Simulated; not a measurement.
**The gap of MoS2 (P6_3/mmc): a ladder of methods and an error budget**

Wanted: the gap of MoS2 (P6_3/mmc) by functionals, hybrids and G0W0, carried to the basis limit, with what remains uncertain.

Program: an electronic-structure code. Level of theory: density functionals, hybrids, G0W0, plane waves, PAW. Results are calculated unless marked as measured.

The database entry behind the starting cell differs from later determinations by our own check (about 0.3 % long), so it need not match the best structure at ambient conditions.

## (1) The structure

The structure is hexagonal, space group P6_3/mmc (No. 194). The conventional cell has a = 3.169 Å, b = 3.169 Å, c = 12.324 Å, α = 90.00°, β = 90.00°, γ = 120.00°. Nearest to Mo lie 6 S at 2.41 Å. Nearest to S lie 3 Mo at 2.41 Å. Farther neighbours and most contacts between anions are not listed.

The cell and positions come from the Crystallography Open Database and are kept as given unless a step says otherwise. The default PAW set here is soft_2. Its files were made with PBE.

## (2) PBE bands

Levels along a band path, at the cheap level, show where the edges lie and whether the meshes to come will hold them.

This step: DFT, PBE, plane waves, PAW.

File input.yaml:

```yaml
crystal:
  lattice:
    - [3.169, 0.0, 0.0]
    - [-1.5845, 2.7444345046, 0.0]
    - [0.0, 0.0, 12.324]
  atoms:
    - { symbol: Mo, position: [0.3333333333, 0.6666666667, 0.25] }
    - { symbol: Mo, position: [0.6666666667, 0.3333333333, 0.75] }
    - { symbol: S, position: [0.3333333333, 0.6666666667, 0.623] }
    - { symbol: S, position: [0.6666666667, 0.3333333333, 0.123] }
    - { symbol: S, position: [0.3333333333, 0.6666666667, 0.877] }
    - { symbol: S, position: [0.6666666667, 0.3333333333, 0.377] }
kpoints:
  mp_grid: { grid: [12, 12, 2] }
  band_path:
    path:
      - [[0.0, 0.0, 0.0], [0.4999999999995, 6.480728614831e-13, 0.0], [0.333333333333, 0.3333333333343, 0.0], [0.0, 0.0, 0.0], [0.0, 0.0, 0.5], [0.4999999999995, 6.480728614831e-13, 0.5], [0.333333333333, 0.3333333333343, 0.5], [0.0, 0.0, 0.5]]
      - [[0.4999999999995, 6.480728614831e-13, 0.5], [0.4999999999995, 6.480728614831e-13, 0.0]]
      - [[0.333333333333, 0.3333333333343, 0.5], [0.333333333333, 0.3333333333343, 0.0]]
    npoints: 10
hamiltonian:
  xc: pbe
scf:
  occupations: { method: fermi_dirac, width: 0.02 }
  n_extra_bands: 6
output:
  forces: true
  stress: true
  eigenvalues: true
  write_density: true
  write_potential: true
  elf: true
  volumetric_format: npy
```

Command:

```bash
$ dft run input.yaml --threads 3 --pin off --max-ram 64512MiB --backend cuda --events-out ev --progress --plain --runs-dir out --devices 1 --max-vram 24GiB  # rebuilt from the run's record
```

Numbers of over 12 decimals in the logs are rounded to 6 here.

Log:

```text
scf.n_extra_bands = 6 over 26 filled bands (N_el = 52.0): the run solves 32 bands
GPUs: using 1 of 1 available (devices: 1).
Engine: dft, x86_64-unknown-linux-gnu
Pseudopotentials: kind: paw
Pseudopotential: Mo, paw, valence charge 14, recommended cutoff 420 eV (normal), Mo.paw
Pseudopotential: S, paw, valence charge 6, recommended cutoff 420 eV (normal), S.paw
Functional definition: PBE
  parameter kappa = 0.804
  parameter beta = 0.066725
  exchange = pbe_x(kappa = kappa, mu = beta*pi^2/3)
  correlation = pbe_c(beta = beta)
device memory: the entry about to start is reckoned to put 2.7 GiB on a device that reports 77.0 GiB free (of which the cap on the GPU budget leaves the run 24.0 GiB)
GPU FFT provider: cuFFT
GPU libraries: cuBLAS 13.8.1, cuFFT 12.4.0, cuSOLVER 12.3.2
Crystal: 6 atoms, lattice volume = 107.183 Å³
Basis set: ecut = 420 eV, 2081 PW (Γ), exchange–correlation on 48×48×180 points (8 copies of the dense FFT grid, shifted against one another)
Bands: 32, of which v1, the nominal top of the filled ones, is band 26 counted from 1 (25 counted from 0)
Symmetry: 24 space group operations
Space group: P63/mmc (ITA 194), of the structure as read, at distance tolerance 4.8e-5 Å
k-points: 38 of 288
Non-local potential: Mo, projectors of the file, l = 0: 3, l = 1: 2, l = 2: 2, l = 3: 1
Non-local potential: S, projectors of the file, l = 0: 2, l = 1: 2, l = 2: 2
PAW form: soft (Blöchl's): semilocal exchange-correlation on the pseudo side does not see the compensation charge
PAW one-centre angular grid: Mo, 590 points (default); XC on 64 Gauss nodes
PAW one-centre angular grid: S, 110 points (default); XC on 64 Gauss nodes
Initial density: superposition of atomic densities (neutral atoms: chi_scale 0, normalization atom), corrected by the library's trained network
Initial wavefunctions: pseudopotential atomic-orbital guess
GPU buffer pool allocated for 51840 grid points (all kernels)
GPU transforms: local potential and band sums: pruned to the plane-wave sphere, on 24×24×90
Functional: x = pbe(κ = 0.804, μ = 0.219515), c = pbe(β = 0.066725)
SCF iter   1: F=—  HF=-13525.527430 eV  |F-HF|=—  |Δ(HF+E_count)|=         —  Δρ=5.48e-3  dr2=7.50e-3  ethr=1.77e-3  ⟨swp⟩=7.6  Hψ=5526  notcnv=0
preconditioner: auto → Resta (q_TF=auto, 2.418 Å⁻¹)  ε∞=8.7  [insulator: Δε(μ)=0.887 eV  Ē_g=7.750 eV  σ=0.020 eV  W_gap=1.00  n_scr=26 (ndim 8)  ℏωp=21.5 eV  f_vac=0.016  D(μ)=0.00/eV (n_scr^D=0)  ε∞_Penn≈8.7]
SCF iter   2: F=—  HF=-13525.536178 eV  |F-HF|=—  |Δ(HF+E_count)|=   8.75e-3  Δρ=3.13e-3  dr2=2.37e-3  ethr=1.44e-5  ⟨swp⟩=2.0  Hψ=2413  notcnv=0  defer=19
SCF iter   3: F=—  HF=-13525.540950 eV  |F-HF|=—  |Δ(HF+E_count)|=   4.77e-3  Δρ=5.08e-4  dr2=6.55e-4  ethr=4.56e-6  ⟨swp⟩=2.0  Hψ=1990  notcnv=0  defer=19
SCF iter   4: F=—  HF=-13525.540893 eV  |F-HF|=—  |Δ(HF+E_count)|=   5.78e-5  Δρ=1.15e-4  dr2=9.79e-6  ethr=1.26e-6  ⟨swp⟩=2.1  Hψ=1553  notcnv=0  defer=19
SCF iter   5: F=—  HF=-13525.541070 eV  |F-HF|=—  |Δ(HF+E_count)|=   1.77e-4  Δρ=4.30e-5  dr2=1.54e-6  ethr=1.88e-8  ⟨swp⟩=2.0  Hψ=1703  notcnv=0  defer=19
SCF iter   6: F=-13525.541072 eV  HF=-13525.541072 eV  |F-HF|=2.52e-8  |Δ(HF+E_count)|=   1.57e-6  Δρ=8.18e-6  dr2=8.29e-8  ethr=1.92e-10  ⟨swp⟩=9.6  Hψ=10539  notcnv=0
SCF 1 converged in 6 iterations: F = -13525.541072 eV  dr2 = 8.29e-8
[...]
device memory: the entry about to start is reckoned to put 4.1 GiB on a device that reports 74.9 GiB free (of which the cap on the GPU budget leaves the run 24.0 GiB)
NSCF: frozen V_eff on 93 k-points, pencils in batches of 32, up to order 144
SCF converged after 6 iterations
Free energy (F): -13525.541072 eV
Harris-Foulkes:  -13525.541072 eV  (|F-HF|=2.52e-8)
Internal energy: -13525.541072 eV  (E = F + TS)
E sigma→0 (E₀):  -13525.541072 eV
Fermi energy:    11.321628 eV
--- Per-component energies (eV) ---
  E_band       = -312.452811
  E_kinetic    = 1312.077966
  E_local      = -3923.160332  (includes V_loc(G=0)·N_el)
  E_nonlocal   = 398.372582
  E_hartree    = 1508.572759
  E_xc         = -757.135164
  E_vxc        = -810.202186  (∫ρ·V_xc dr)
  E_paw        = -8803.052519  (= ΣΔE_a)
  E_vpaw       = -306.676693  (= ΣTr[D̂ρ^β])
  E_aug_tail   = 0.000083  (compensation charges beyond the density's cutoff)
  E_ewald      = -3261.216446
  E_smearing   = -0.000000  (= −TS)
  E_closure    = 0.000000  (closes the sum)
  Σ components = -13525.541072   (vs F -13525.541072, Δ=0.00e0)
--- Forces (eV/Å), atoms counted from 1 ---
  atom   1  Mo    -0.00000000    -0.00000000     0.00000000
  atom   2  Mo     0.00000000     0.00000000     0.00000000
  atom   3  S      0.00000000     0.00000000     0.06541419
  atom   4  S     -0.00000000    -0.00000000     0.06541419
  atom   5  S     -0.00000000     0.00000000    -0.06541419
  atom   6  S     -0.00000000    -0.00000000    -0.06541419
  max |Σ_I F_I| component: 7.29e-17 eV/Å
--- Stress (GPa, compression-positive) ---
        1.850048       0.000000       0.000000
        0.000000       1.850048      -0.000000
        0.000000      -0.000000       2.268797
  P = ⅓ Tr σ = 1.9896 GPa (19.896 kbar)
--- Band table (eV; the first three rows and the last of 38) ---
  k-point 0: bands = [... 22 lower, 8.7672, 9.7122, 9.7501, 10.8974, 12.9945, 12.9945, 13.0225, 13.0225, ... 2 higher]
  k-point 1: bands = [... 22 lower, 8.7439, 8.7439, 10.6308, 10.6308, 12.9999, 12.9999, 12.9999, 12.9999, ... 2 higher]
  k-point 2: bands = [... 22 lower, 8.8483, 9.7596, 9.8535, 10.6930, 12.8779, 12.9186, 12.9824, 13.0320, ... 2 higher]
  k-point 37: bands = [... 22 lower, 8.0259, 8.0259, 10.2004, 10.2004, 11.9460, 11.9460, 13.1987, 13.1987, ... 2 higher]
```

Elapsed: 6.3 s, on 1 × NVIDIA H100 80GB HBM3 (shared by 3 runs) with 3 threads of AMD EPYC 7R13 (Zen 3), shared host; peak memory 1.1 GiB.

Reading the cycles: dr2 is the Hartree energy of the density residual (eV), the measure of convergence; HF is the Harris–Foulkes estimate of the energy, which meets the free energy F at convergence.

This step gave:

| Item | Value |
| --- | --- |
| pressure | 1.990 GPa |
| filled bands | 26 |
| gap | 0.8845 eV |
| valence top at | Γ |
| conduction bottom at | k = (0.167, 0.167, 0.000) |
| least direct gap | 1.654 eV |

The gap is indirect, with the least direct gap 0.77 eV higher.

The electronic bands at the labelled points (eV, zero at the top of the highest nominally filled band):

```csv
point,band 23,band 24,band 25,band 26,band 27,band 28,band 29,band 30
Γ,-2.13,-1.19,-1.15,0.00,2.10,2.10,2.13,2.13
halfway,-2.30,-1.60,-1.49,-1.36,1.21,1.59,1.80,2.04
M,-1.73,-1.53,-1.40,-1.28,1.60,1.64,2.00,2.26
halfway,-2.78,-2.34,-1.09,-0.91,1.44,1.56,2.30,2.41
K,-2.70,-2.70,-0.77,-0.61,1.05,1.05,1.84,2.83
halfway,-1.80,-1.59,-1.49,-1.46,0.88,1.62,1.71,1.80
Γ,-2.13,-1.19,-1.15,0.00,2.10,2.10,2.13,2.13
halfway,-2.14,-1.84,-0.63,-0.06,2.10,2.10,2.12,2.12
A,-2.15,-2.15,-0.27,-0.27,2.10,2.10,2.10,2.10
halfway,-2.05,-2.05,-1.38,-1.38,1.55,1.55,1.69,1.69
L,-1.63,-1.63,-1.33,-1.33,1.62,1.62,2.14,2.14
halfway,-2.60,-2.60,-0.99,-0.99,1.50,1.50,2.33,2.33
H,-2.87,-2.87,-0.70,-0.70,1.05,1.05,2.30,2.30
halfway,-1.75,-1.75,-1.47,-1.47,1.22,1.22,1.81,1.81
A,-2.15,-2.15,-0.27,-0.27,2.10,2.10,2.10,2.10
jump to L,-1.63,-1.63,-1.33,-1.33,1.62,1.62,2.14,2.14
halfway,-1.70,-1.56,-1.38,-1.29,1.60,1.63,2.04,2.22
M,-1.73,-1.53,-1.40,-1.28,1.60,1.64,2.00,2.26
jump to H,-2.87,-2.87,-0.70,-0.70,1.05,1.05,2.30,2.30
halfway,-2.77,-2.77,-0.75,-0.64,1.05,1.05,1.97,2.68
K,-2.70,-2.70,-0.77,-0.61,1.05,1.05,1.84,2.83
```

Electrostatic potential energy in the ac plane at fractional y = 0.333, with atoms of Mo and S within 0.2 Å of it. With pseudopotentials it is smooth inside the atoms' cores, unlike the true potential.

Values in eV, 24 rows by 16 columns, each cell a mean:
```
 15  15  14  14  14  15  15  15  15  15  15  15  15  15  15  15
 12  11  10  10  10  11  13  14  14  15  15  15  15  15  14  13
  8   5   3   2   4   7  10  12  13  13  13  13  13  13  12  11
  8   7   5   5   6   7   9   9   8   6   5   4   5   7   9   9
  7   9  10  10  10   8   3  -5 -17 -28 -32 -32 -29 -21  -9   1
  1   8  10  11   9   4  -8 -28 -45 -46 -46 -46 -46 -45 -35 -14
  3   8  10  11   9   5  -4 -21 -39 -45 -45 -45 -45 -41 -27  -9
  8   9   9   9   9   8   7   3  -4 -11 -15 -16 -12  -6   1   6
  8   5   3   2   4   7   9  10  11  10  10  10  10  11  11  10
 10   7   5   4   6   8  11  12  14  14  14  14  14  14  13  12
 13  13  12  12  12  13  14  14  15  15  15  15  15  15  15  14
 15  15  15  15  15  15  15  15  15  15  15  15  15  15  15  15
 15  15  15  15  15  15  14  14  13  11  11  10  11  12  13  14
 12  14  14  15  14  13  10   4  -5 -13 -17 -17 -15  -8   2   9
  9  12  13  13  13  10   3 -12 -27 -26 -19 -18 -24 -28 -18  -1
  8  10  11  11  11   9   5  -6 -20 -26 -25 -24 -26 -23 -11   2
  7   5   4   3   4   6   7   7   4   0  -3  -3  -1   3   6   7
  1  -4  -8  -9  -6  -1   4   7   9  10  11  11  11  10   8   6
  3  -1  -4  -5  -3   1   5   8   9   9   9   9   9   9   8   6
  8   8   8   7   8   8   7   3  -4 -12 -16 -16 -13  -7   1   6
  8  11  12  12  12   9   3 -12 -26 -26 -21 -20 -25 -28 -17   0
 10  13  14  14  13  11   5  -7 -22 -26 -23 -23 -25 -24 -12   2
 13  14  15  15  15  14  12  10   5   0  -3  -4  -1   3   8  12
 15  15  15  15  15  15  15  15  14  14  14  14  14  14  15  15
```
Columns run along a (3.2 Å; values clipped at the 3rd and 97th percentile), rows up along c (12.3 Å). Atoms in or near the plane, at fractional coordinates: Mo at (0.67, 0.75), S at (0.67, 0.12), S at (0.67, 0.38).

Valence density in the ac plane at fractional y = 0.333, with atoms of Mo and S within 0.2 Å of it. It is the smooth field of the valence electrons, not physical close to the nuclei.

Values in e/Å³, 24 rows by 16 columns, each cell a mean:
```
0.1 0.1 0.1 0.1 0.1 0.1 0.1 0.1 0.0 0.0 0.0 0.0 0.0 0.0 0.0 0.1
0.2 0.3 0.3 0.3 0.3 0.2 0.2 0.1 0.1 0.1 0.1 0.1 0.1 0.1 0.1 0.1
0.4 0.5 0.5 0.6 0.5 0.4 0.3 0.3 0.2 0.2 0.1 0.1 0.1 0.2 0.2 0.3
0.4 0.5 0.5 0.5 0.5 0.5 0.4 0.4 0.4 0.4 0.4 0.4 0.4 0.3 0.3 0.4
0.4 0.4 0.3 0.3 0.3 0.4 0.5 0.8 1.4 2.3 2.9 3.0 2.5 1.7 0.9 0.5
0.5 0.3 0.2 0.2 0.3 0.4 0.8 2.1 4.1 5.9 6.4 6.4 6.2 4.8 2.7 1.1
0.4 0.3 0.3 0.3 0.3 0.4 0.7 1.6 3.2 4.9 5.7 5.8 5.2 3.8 2.1 0.9
0.4 0.4 0.4 0.4 0.4 0.4 0.4 0.5 0.7 1.1 1.4 1.4 1.2 0.8 0.5 0.4
0.4 0.5 0.6 0.6 0.5 0.5 0.4 0.3 0.3 0.2 0.2 0.2 0.2 0.3 0.3 0.4
0.3 0.4 0.5 0.5 0.4 0.4 0.3 0.2 0.1 0.1 0.1 0.1 0.1 0.1 0.2 0.2
0.1 0.2 0.2 0.2 0.2 0.2 0.1 0.1 0.1 0.1 0.0 0.0 0.0 0.1 0.1 0.1
0.1 0.1 0.1 0.1 0.1 0.1 0.1 0.1 0.1 0.1 0.1 0.1 0.1 0.1 0.0 0.0
0.1 0.0 0.0 0.0 0.0 0.1 0.1 0.1 0.2 0.3 0.3 0.3 0.3 0.2 0.2 0.1
0.2 0.1 0.1 0.1 0.1 0.2 0.3 0.5 0.8 0.9 1.0 1.0 1.0 0.8 0.6 0.4
0.4 0.2 0.2 0.1 0.2 0.3 0.6 0.9 1.1 0.9 0.5 0.4 0.8 1.1 1.0 0.7
0.4 0.3 0.2 0.2 0.3 0.4 0.6 0.9 1.1 1.0 0.8 0.8 1.0 1.1 1.0 0.7
0.4 0.4 0.4 0.4 0.4 0.4 0.4 0.5 0.6 0.7 0.7 0.7 0.7 0.6 0.5 0.5
0.5 0.6 0.8 0.9 0.8 0.6 0.4 0.3 0.3 0.3 0.3 0.3 0.3 0.3 0.3 0.4
0.4 0.5 0.7 0.7 0.6 0.5 0.4 0.4 0.4 0.4 0.4 0.4 0.4 0.4 0.4 0.4
0.4 0.3 0.3 0.3 0.3 0.4 0.5 0.7 0.8 0.9 0.9 0.9 0.9 0.9 0.7 0.5
0.4 0.3 0.2 0.2 0.2 0.4 0.6 0.9 1.1 0.9 0.5 0.4 0.8 1.1 1.0 0.7
0.3 0.2 0.1 0.1 0.2 0.3 0.5 0.8 1.0 1.0 0.9 0.8 1.0 1.1 0.9 0.6
0.1 0.1 0.1 0.1 0.1 0.1 0.2 0.3 0.5 0.7 0.8 0.8 0.7 0.6 0.4 0.2
0.1 0.0 0.0 0.0 0.0 0.0 0.1 0.1 0.1 0.1 0.2 0.2 0.2 0.1 0.1 0.1
```
Columns run along a (3.2 Å), rows up along c (12.3 Å). Atoms in or near the plane, at fractional coordinates: Mo at (0.67, 0.75), S at (0.67, 0.12), S at (0.67, 0.38).

## (3) LDA

Another semilocal functional, at almost no cost, to see the spread among them.

This step: DFT, LDA, plane waves, PAW.

File input.yaml:

```yaml
crystal:
  lattice:
    - [3.169, 0.0, 0.0]
    - [-1.5845, 2.7444345046, 0.0]
    - [0.0, 0.0, 12.324]
  atoms:
    - { symbol: Mo, position: [0.3333333333, 0.6666666667, 0.25] }
    - { symbol: Mo, position: [0.6666666667, 0.3333333333, 0.75] }
    - { symbol: S, position: [0.3333333333, 0.6666666667, 0.623] }
    - { symbol: S, position: [0.6666666667, 0.3333333333, 0.123] }
    - { symbol: S, position: [0.3333333333, 0.6666666667, 0.877] }
    - { symbol: S, position: [0.6666666667, 0.3333333333, 0.377] }
kpoints:
  mp_grid: { grid: [12, 12, 2] }
  band_path:
    path:
      - [0.0, 0.0, 0.0]
      - [0.5, 0.0, 0.0]
      - [0.3333333333, 0.3333333333, 0.0]
      - [0.0, 0.0, 0.5]
      - [0.5, 0.0, 0.5]
      - [0.3333333333, 0.3333333333, 0.5]
      - [0.1666666667, 0.1666666667, 0.0]
    npoints: 1
hamiltonian:
  xc: lda
scf:
  occupations: { method: fixed }
  n_extra_bands: 6
output:
  forces: true
  stress: true
  eigenvalues: true
```

Log:

```text
[...]
GPUs: using 1 of 1 available (devices: 1).
[...]
GPU FFT provider: cuFFT
GPU libraries: cuBLAS 13.8.1, cuFFT 12.4.0, cuSOLVER 12.3.2
Crystal: 6 atoms, lattice volume = 107.183 Å³
Basis set: ecut = 420 eV, 2081 PW (Γ)
Bands: 32, of which v1, the nominal top of the filled ones, is band 26 counted from 1 (25 counted from 0)
Symmetry: 24 space group operations
[...]
k-point 0: bands = [... 22 lower, 8.5284, 9.4653, 9.5076, 10.6695, 12.7469, 12.7469, 12.7745, 12.7745, ... 2 higher]
  k-point 1: bands = [... 22 lower, 8.5050, 8.5050, 10.4003, 10.4003, 12.7523, 12.7523, 12.7523, 12.7523, ... 2 higher]
  k-point 2: bands = [... 22 lower, 8.6085, 9.4794, 9.6534, 10.4632, 12.6181, 12.6588, 12.7338, 12.7941, ... 2 higher]
  k-point 37: bands = [... 22 lower, 7.8144, 7.8144, 9.9394, 9.9394, 11.6869, 11.6869, 12.8898, 12.8898, ... 2 higher]
[key lines of the parts left out:]
SCF converged after 7 iterations
Free energy (F): -13169.703069 eV
Fermi energy:    10.669547 eV
P = ⅓ Tr σ = -5.6757 GPa (-56.757 kbar)
```

It took 8.1 s on 1 × NVIDIA H100 80GB HBM3 (shared by 3 runs) with 3 threads; peak memory 1 GiB; 3 s of CPU time.

This step gave:

| Quantity | Value |
| --- | --- |
| pressure | -5.676 GPa |
| gap | 0.8109 eV |
| valence top at | Γ |
| conduction bottom at | k = (0.167, 0.167, 0.000) |
| least direct gap | 1.649 eV |

The gap stands −0.07 eV against PBE.

## (4) PBE+SOC

The many-body steps leave out spin-orbit coupling, so its effect is taken from a two-component run, with twice the bands.

This step: DFT, PBE with spin-orbit coupling, plane waves, PAW.

Edit input.yaml of step 3 so:

```diff
@@ -25,6 +25,9 @@
 hamiltonian:
-  xc: lda
+  xc: pbe
 scf:
-  occupations: { method: fixed }
-  n_extra_bands: 6
+  occupations: { method: fermi_dirac, width: 0.02 }
+  n_extra_bands: 12
+magnetization:
+  noncollinear: true
+  spin_orbit: true
 output:
```

Log:

```text
[...]
GPUs: using 1 of 1 available (devices: 1).
[...]
non-collinear run that drives no moment, with spin-orbit: no starting moment large enough to seed its density (crystal.atoms[].spin), no starting occupations that ask for one, no magnetisation constraint and no magnetic field, so the semilocal B_xc is pinned to zero
[...]
k-point 1: bands = [... 48 lower, 10.6351, 10.6351, 10.6351, 10.6351, 12.9602, 12.9602, 12.9602, 12.9602, ... 8 higher]
  k-point 2: bands = [... 48 lower, 9.8565, 9.8565, 10.6974, 10.6974, 12.8687, 12.8687, 12.9100, 12.9100, ... 8 higher]
  k-point 37: bands = [... 48 lower, 10.1295, 10.1295, 10.2759, 10.2759, 11.9438, 11.9438, 11.9467, 11.9467, ... 8 higher]
[key lines of the parts left out:]
SCF converged after 9 iterations
Magnetization: |M| = 0.0000 μB,  M = (+0.0000, +0.0000, +0.0000) μB
Free energy (F): -13527.898085 eV
Fermi energy:    11.323874 eV
P = ⅓ Tr σ = 1.9961 GPa (19.961 kbar)
```

The job ended after 4.1 s (1 × NVIDIA H100 80GB HBM3 (shared by 3 runs) with 3 threads; peak memory 1.1 GiB; 7.7 s of CPU time).

Numbers from this step:

* pressure: 1.996 GPa
* gap: 0.8790 eV
* valence top at: Γ
* conduction bottom at: k = (0.167, 0.167, 0.000)
* least direct gap: 1.621 eV

The gap stands −0.01 eV against PBE.

## (5) r2SCAN

The meta-GGA depends on the orbitals through the kinetic-energy density, which usually opens the gap somewhat.

This step: DFT, r2SCAN, plane waves, PAW.

Edit input.yaml of step 4 so:

```diff
@@ -25,9 +25,6 @@
 hamiltonian:
-  xc: pbe
+  xc: r2scan
 scf:
-  occupations: { method: fermi_dirac, width: 0.02 }
-  n_extra_bands: 12
-magnetization:
-  noncollinear: true
-  spin_orbit: true
+  occupations: { method: fixed }
+  n_extra_bands: 6
 output:
@@ -36 +33,5 @@
   eigenvalues: true
+  write_density: true
+  write_potential: true
+  elf: true
+  volumetric_format: npy
```

Log:

```text
[...]
GPUs: using 1 of 1 available (devices: 1).
[...]
GPU FFT provider: cuFFT
GPU libraries: cuBLAS 13.8.1, cuFFT 12.4.0, cuSOLVER 12.3.2
Crystal: 6 atoms, lattice volume = 107.183 Å³
Basis set: ecut = 500 eV, 2739 PW (Γ), exchange–correlation on 96×96×360 points (64 copies of the dense FFT grid, shifted against one another)
[...]
k-point 0: bands = [... 22 lower, 8.5243, 9.4938, 9.6177, 10.7941, 13.0336, 13.0336, 13.0627, 13.0627, ... 2 higher]
  k-point 1: bands = [... 22 lower, 8.4996, 8.4996, 10.5069, 10.5069, 13.0382, 13.0382, 13.0382, 13.0382, ... 2 higher]
  k-point 2: bands = [... 22 lower, 8.6113, 9.6246, 9.6431, 10.5845, 12.9325, 12.9716, 13.0094, 13.0472, ... 2 higher]
  k-point 37: bands = [... 22 lower, 7.7489, 7.7489, 10.0569, 10.0569, 11.9089, 11.9089, 13.2477, 13.2477, ... 2 higher]
[key lines of the parts left out:]
SCF converged after 7 iterations
Free energy (F): -13564.282374 eV
Fermi energy:    10.794142 eV
P = ⅓ Tr σ = 0.7587 GPa (7.587 kbar)
```

Run time: 3.9 s. Hardware: 1 × NVIDIA H100 80GB HBM3 (shared by 3 runs) with 3 threads; peak memory 1.2 GiB.

Numbers from this step:

```
pressure             : 0.7587 GPa
gap                  : 0.9893 eV
valence top at       : Γ
conduction bottom at : k = (0.167, 0.167, 0.000)
least direct gap     : 1.763 eV
```

The gap stands +0.10 eV against PBE.

(Part 1 of 3 ends here.)

[Paths, hosts, dates, memory and timing lines, banners, echoed tables and standing remarks are left out of the program output.]

[Logs are printed without paths, hosts, clocks, repeated set-up lines and the standing remarks that a program may print on its own settings, such as how far it seeks lower states.]

[Runs of the session that timed out or met a known fault of the program may be left out.]

[Cells called generated may have been cut or substituted from an entry of the Crystallography Open Database or the Materials Project.]

[Hosts, paths, dates, database ids (printed as entryN), source tags and the programs' standing remarks are cut or masked in the printed files.]
